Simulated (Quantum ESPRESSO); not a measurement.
# CaS (Oldhamite): heat capacity C_V against temperature, fitted and tested on a withheld row

The database entry behind the starting cell differs from later determinations by our own check (0.1 to 0.3 % short, probably kX units), so it need not match the best structure at ambient conditions.

System: CaS (Oldhamite), 1 Ca and 1 S in the cell, space group Fm-3m. Cell as run: a = 3.933, b = 3.933, c = 3.933 Å, angles 60.0, 60.0, 60.0°, 2 atoms. From the study “CaS (Oldhamite): interpolated phonons against the q mesh”.

Method: DFT LDA, scalar-relativistic, plane waves, PseudoDojo stringent norm-conserving pseudopotentials (Quantum ESPRESSO 7.5). Settings shared by all rows: cutoff 72 Ry, 8×8×8 k-mesh, fixed occupations, 4×4×4 q-mesh, acoustic sum rule “simple”, DOS mesh 14×14×14. The two densest meshes still part, so the bands between solved points are not converged. Each mesh is exact only on its own points: even meshes hold the zone-boundary points at one half, odd ones interpolate them. These are harmonic frequencies at zero temperature: anharmonic shifts and linewidths and thermal expansion are left out.

Harmonic thermodynamic functions per atom, summed over the density of states scaled to three modes an atom; melting is ignored.

The table, with one value held back:

```
temperature (K)  heat capacity C_V (J/mol-atom/K)
              0                              0.00
             50                              3.60
            100                             12.68
            200                             20.59
            300                             22.86
            400                             23.74
            500                             24.16
            600                                 ?
            700                             24.54
            800                             24.63
            900                             24.70
           1000                             24.74
```

**Question.** Fit the rows given and predict the heat capacity C_V at temperature = 600 K.

**Law.** At high temperature the harmonic heat capacity approaches 3R as C_V = 3R (1 − Θ²/20T² + b/T⁴), a parabola in 1/T², with Θ the second-moment Debye temperature. Only rows above 0.85 × 3R are used. In symbols, C_V = c0 + c1 w + c2 w², w = 10⁴/T², with heat capacity C_V in J/mol-atom/K.

**Fit.** Least squares on 7 rows gives c0 = 24.9397, c1 = -19.8569 and c2 = 10.2658.

```
temperature (K)         w  computed     fit  computed − fit
            300   0.11111     22.86  22.860           0.000
            400    0.0625     23.74  23.739           0.001
            500      0.04     24.16  24.162          -0.002
            700  0.020408     24.54  24.539           0.001
            800  0.015625     24.63  24.632          -0.002
            900  0.012346     24.70  24.696           0.004
           1000      0.01     24.74  24.742          -0.002
```

The intercept, 24.94, stands against 3R = 24.94 J/(mol K). From the linear term, Θ = √(−20 × 10⁴ c1 / c0) = 399 K.

**Prediction.** At temperature = 600 K, w = 0.027778, so the law predicts 24.396 J/mol-atom/K. The computed value is 24.40 J/mol-atom/K, within one unit of its last digit of the prediction. The row lies between fitted rows, so this is an interpolation. The miss is of the size of the rounding of the printed values.

Wall times in the study that this comes from, which may hold more runs than are used here (LDA, CaS, 2 atoms, k-mesh 8×8×8, cutoff 72 Ry), on shared hosts:

| program | run | q-mesh | hardware | wall time |
| --- | --- | --- | --- | --- |
| Quantum ESPRESSO's pw.x | SCF | – | 4 MPI ranks of AMD EPYC 9R45 (Zen 5) | 4.7 s |
| Quantum ESPRESSO's ph.x | phonons by linear response | 4×4×4 | 4 MPI ranks of AMD EPYC 9R45 (Zen 5) | 21 min |
| Quantum ESPRESSO's matdyn.x | phonon density of states | 4×4×4 | 1 thread of AMD EPYC 9R45 (Zen 5) | 2.3 s |

Each time is that of one step. Some steps read the files of earlier runs, which need not all be listed here.

[Host names and launcher messages were left out of these logs when they were recorded.]

[Logs are printed without paths, hosts, clocks, repeated set-up lines and the standing remarks that a program may print on its own settings, such as how far it seeks lower states.]

[Hosts, paths, dates, database ids (printed as entryN), source tags and the programs' standing remarks are cut or masked in the printed files.]
